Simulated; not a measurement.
# Collinear magnetic orders of GdCoC2, part 2 of 2

A self-consistent run ends on one state, which hangs on the start. Several orders of GdCoC2 are therefore started and their energies compared.

Plane-wave spin-polarised DFT; first run at PBEsol with U = 6 eV on Gd f; each input names its own settings.

So far, largest site moment (μB): step 2 (order 1, typed as ferro ++) 6.98; step 3 (run 2 (antiferro q=(0,0,1/2) +−+−)) 6.97; step 4 (run 3 (antiferro q=(1/2,1/2,1/2) +−+−)) 6.97.

**5. Run 4 (antiferro q=(0,1/2,1/2) +−+−)**

Level of this step: PBEsol with U = 6 eV on Gd f; plane-wave spin-polarised DFT, collinear, default PAW files, self-consistent single point.

A self-consistent run from these starting moments shows which magnetic state they lead to.

This order needs a doubled cell of 8 atoms.

This run holds the same structure in another cell (a 7.286 → 3.643 Å, b 5.226 → 7.493 Å, c 5.226 → 6.004 Å, α 50.8 → 36.8°, β 45.8 → 90.0°, γ 45.8 → 90.0°).

input.yaml

```yaml
crystal:
  lattice:
    - [3.64299258, 0.0, 0.0]
    - [0.0, 4.48378291, 6.00390008]
    - [0.0, 0.0, 6.00390008]
  atoms:
    - { symbol: Gd, position: [0.0, 0.0, 0.00388472], spin: 7.0 }
    - { symbol: Gd, position: [0.0, 0.5, 0.00388472], spin: -7.0 }
    - { symbol: Co, position: [0.5, 0.0, 0.38828412], spin: 2.0 }
    - { symbol: Co, position: [0.5, 0.5, 0.38828412], spin: -2.0 }
    - { symbol: C, position: [0.5, 0.15327608, 0.54313322] }
    - { symbol: C, position: [0.5, 0.65327608, 0.54313322] }
    - { symbol: C, position: [0.5, 0.84672392, 0.84968538] }
    - { symbol: C, position: [0.5, 0.34672392, 0.84968538] }
magnetization:
  spin_polarized: true
kpoints:
  mp_grid: { grid: [10, 5, 10] }
hamiltonian:
  xc: pbesol
  hubbard: { sites: [{ species: Gd, l: f, u_eff: 6.0 }] }
scf:
  occupations: { method: fermi_dirac, width: 0.1 }
  lower_state_search: "off"
checkpoint:
  write: ground.run
  compress: false
  write_wavefunctions: false
  write_every: 100000
```

Command:

```bash
> dft run input.yaml --threads 4 --pin off --max-ram 8192MiB --backend cpu --events-out ev --progress --plain --runs-dir out
```

Numbers of over 12 decimals in the logs are rounded to 6 here.

The program printed:

```text
[...]
Crystal: 8 atoms, lattice volume = 98.070 Å³
Basis set: ecut = 420 eV, 1943 PW (Γ)
Bands: 63, of which v1, the nominal top of the filled ones, is band 43 counted from 1 (42 counted from 0)
Symmetry: 4 space group operations
[...]
k-points: 108 of 500 (time reversal used)
[...]
Starting moments: Σ|m| = 18 μB on 4 of 8 sites
[...]
Per-site moments (μB) at R_I (Å): [(6.973883, 1.096881), (-6.973883, 1.096881), (-0.015006, 0.798162), (0.015006, 0.798162), (0.00118146, 0.566987), (-0.00118146, 0.566987), (0.00118146, 0.566987), (-0.00118146, 0.566987)]
Free energy (F): -29631.332522 eV
[...]
Internal energy: -29631.226562 eV  (E = F + TS)
E sigma→0 (E₀):  -29631.279542 eV
Entropy (-TS):   -0.105960 eV (-13.245 meV/atom)
Fermi energy:    15.301861 eV
[...]
Occupation matrices written to <dir>
[key lines of the parts left out:]
SCF converged after 18 iterations
Magnetization: 0.0000 μB (43.0000 up, 43.0000 down)
```

The job ended after 35 s (4 threads of Arm Neoverse V2, shared host; peak memory 1.2 GiB).

The run ends antiferromagnetic, with moments up to 6.97 μB; some typed moments fell under 0.15 μB, 0.492 meV an atom above the first run in free energy.

**6. Order 5, typed as antiferro q=(1/2,0,1/2) +−+−**

The cell is doubled to 8 atoms to hold this order.

This run holds the same structure in another cell (a 3.643 → 7.286 Å, b 7.493 → 3.747 Å, c 6.004 → 5.226 Å, α 36.8 → 78.3°, β 90.0 → 45.8°).

input.yaml, the sections that differ from step 5:

```yaml
crystal:
  lattice:
    - [7.28598516, 0.0, 0.0]
    - [0.0, 2.241891455, 3.00195004]
    - [3.64299258, -2.241891455, 3.00195004]
  atoms:
    - { symbol: Gd, position: [0.99805764, 0.00388472, 0.00388472], spin: 7.0 }
    - { symbol: Gd, position: [0.49805764, 0.00388472, 0.00388472], spin: -7.0 }
    - { symbol: Co, position: [0.05585794, 0.38828412, 0.38828412], spin: 2.0 }
    - { symbol: Co, position: [0.55585794, 0.38828412, 0.38828412], spin: -2.0 }
    - { symbol: C, position: [0.97843339, 0.84968538, 0.54313322] }
    - { symbol: C, position: [0.47843339, 0.84968538, 0.54313322] }
    - { symbol: C, position: [0.82515731, 0.54313322, 0.84968538] }
    - { symbol: C, position: [0.32515731, 0.54313322, 0.84968538] }
kpoints:
  mp_grid: { grid: [5, 10, 10] }
# magnetization, hamiltonian, scf, checkpoint: as in step 5
```

The program printed:

```text
[...]
Crystal: 8 atoms, lattice volume = 98.070 Å³
Basis set: ecut = 420 eV, 1945 PW (Γ)
Bands: 63, of which v1, the nominal top of the filled ones, is band 43 counted from 1 (42 counted from 0)
Symmetry: 1 space group operations
[...]
k-points: 252 of 500 (time reversal used)
[...]
Starting moments: Σ|m| = 18 μB on 4 of 8 sites
[...]
Free energy (F): -29631.332290 eV
[...]
Internal energy: -29631.225219 eV  (E = F + TS)
E sigma→0 (E₀):  -29631.278755 eV
Entropy (-TS):   -0.107071 eV (-13.384 meV/atom)
Fermi energy:    15.302718 eV
[...]
Occupation matrices written to <dir>
[key lines of the parts left out:]
SCF converged after 19 iterations
Magnetization: 0.0000 μB (43.0000 up, 43.0000 down)
```

The job ended after 90 s (4 threads; peak memory 2.3 GiB; 5.9 min of CPU time).

The run ends antiferromagnetic, with moments up to 6.97 μB; some typed moments fell under 0.15 μB, 0.521 meV an atom above the first run in free energy.

**7. Start 6: antiferro q=(0,1/2,1/2) +−−+**

The cell is doubled to 8 atoms to hold this order.

input.yaml, the sections that differ from step 6:

```yaml
crystal:
  lattice:
    - [3.64299258, 0.0, 0.0]
    - [0.0, 4.48378291, 6.00390008]
    - [0.0, 0.0, 6.00390008]
  atoms:
    - { symbol: Gd, position: [0.0, 0.0, 0.00388472], spin: 7.0 }
    - { symbol: Gd, position: [0.0, 0.5, 0.00388472], spin: -7.0 }
    - { symbol: Co, position: [0.5, 0.0, 0.38828412], spin: -2.0 }
    - { symbol: Co, position: [0.5, 0.5, 0.38828412], spin: 2.0 }
    - { symbol: C, position: [0.5, 0.15327608, 0.54313322] }
    - { symbol: C, position: [0.5, 0.65327608, 0.54313322] }
    - { symbol: C, position: [0.5, 0.84672392, 0.84968538] }
    - { symbol: C, position: [0.5, 0.34672392, 0.84968538] }
kpoints:
  mp_grid: { grid: [10, 5, 10] }
# magnetization, hamiltonian, scf, checkpoint: as in step 6
```

The program printed:

```text
[...]
Crystal: 8 atoms, lattice volume = 98.070 Å³
Basis set: ecut = 420 eV, 1943 PW (Γ)
Bands: 63, of which v1, the nominal top of the filled ones, is band 43 counted from 1 (42 counted from 0)
Symmetry: 4 space group operations
[...]
k-points: 108 of 500 (time reversal used)
[...]
Starting moments: Σ|m| = 18 μB on 4 of 8 sites
[...]
Per-site moments (μB) at R_I (Å): [(6.973883, 1.096881), (-6.973883, 1.096881), (-0.014995, 0.798162), (0.014995, 0.798162), (0.00118125, 0.566987), (-0.00118125, 0.566987), (0.00118125, 0.566987), (-0.00118125, 0.566987)]
Free energy (F): -29631.332522 eV
[...]
Internal energy: -29631.226562 eV  (E = F + TS)
E sigma→0 (E₀):  -29631.279542 eV
Entropy (-TS):   -0.105960 eV (-13.245 meV/atom)
Fermi energy:    15.301861 eV
[...]
Occupation matrices written to <dir>
[key lines of the parts left out:]
SCF converged after 18 iterations
Magnetization: 0.0000 μB (43.0000 up, 43.0000 down)
```

It took 34 s on 4 threads; peak memory 1.2 GiB.

The run ends antiferromagnetic, with moments up to 6.97 μB; some typed moments fell under 0.15 μB, 0.492 meV an atom above the first run in free energy.

**8. The states side by side**

Lowest of the starts tried; no proof of the ground state; magnetic atoms are those with over 0.25 μB in the lowest state with moments; «order kept» is no where a typed moment turned over or fell under 0.15 μB. Ranking, by row:

```tsv
typed order	final state	order kept	energy over the lowest (meV an atom)	energy (meV a magnetic atom)	largest moment (μB)	net moment (μB a cell)	atoms
ferro ++	ferromagnetic	no	0	0	6.979	7.019	4
antiferro q=(0,1/2,1/2) +-+-	antiferromagnetic	no	0.492	1.968	6.974	0	8
antiferro q=(0,1/2,1/2) +--+	antiferromagnetic	no	0.492	1.968	6.974	0	8
antiferro q=(1/2,0,1/2) +-+-	antiferromagnetic	no	0.521	2.083	6.974	0	8
antiferro q=(0,0,1/2) +-+-	antiferromagnetic	no	0.554	2.216	6.973	0	8
antiferro q=(1/2,1/2,1/2) +-+-	antiferromagnetic	no	0.879	3.517	6.97	0	8
```

**9. Summary of results**

```json
{"lowest state found": "ferromagnetic (typed ferro ++)", "largest site moment in that state": "6.98 μB", "net moment a cell in that state": "7.02 μB", "next state": "antiferromagnetic, 1.97 meV a magnetic atom higher"}
```

Of the runs that finished, the ferromagnetic state from the start «ferro ++» lies lowest, with moments up to 6.98 μB, 2.0 meV a magnetic atom below the next, an antiferromagnetic state. The two lowest states lie so close that the mesh, the functional or spin–orbit coupling could swap them.

**Limits.** Only free energies at a smearing of 0.1 eV are compared; with states at the Fermi level the differences shift at zero width. Only 5 distinct collinear end states were compared; further patterns, canted and longer-period orders are not in the ranking. The cell is a computed entry of a database, at its computed volume; whether it is the phase that this substance takes at low temperature was not checked, so the results belong to this structure alone. The program's own search for lower states was off in the run that this rests on. The 4f shell is half filled, so it carries no orbital moment to first order.

[Logs and program files are shortened in this print: banners, set-up blocks, solver, clock and traceback lines can be left out without a mark of their own.]

[Logs are printed without paths, hosts, clocks, repeated set-up lines and the standing remarks that a program may print on its own settings, such as how far it seeks lower states.]

[Hosts, paths, dates, database ids (printed as entryN), source tags and the programs' standing remarks are cut or masked in the printed files.]

[Where a cell is said to come from a database of computed structures, the database is the Materials Project.]
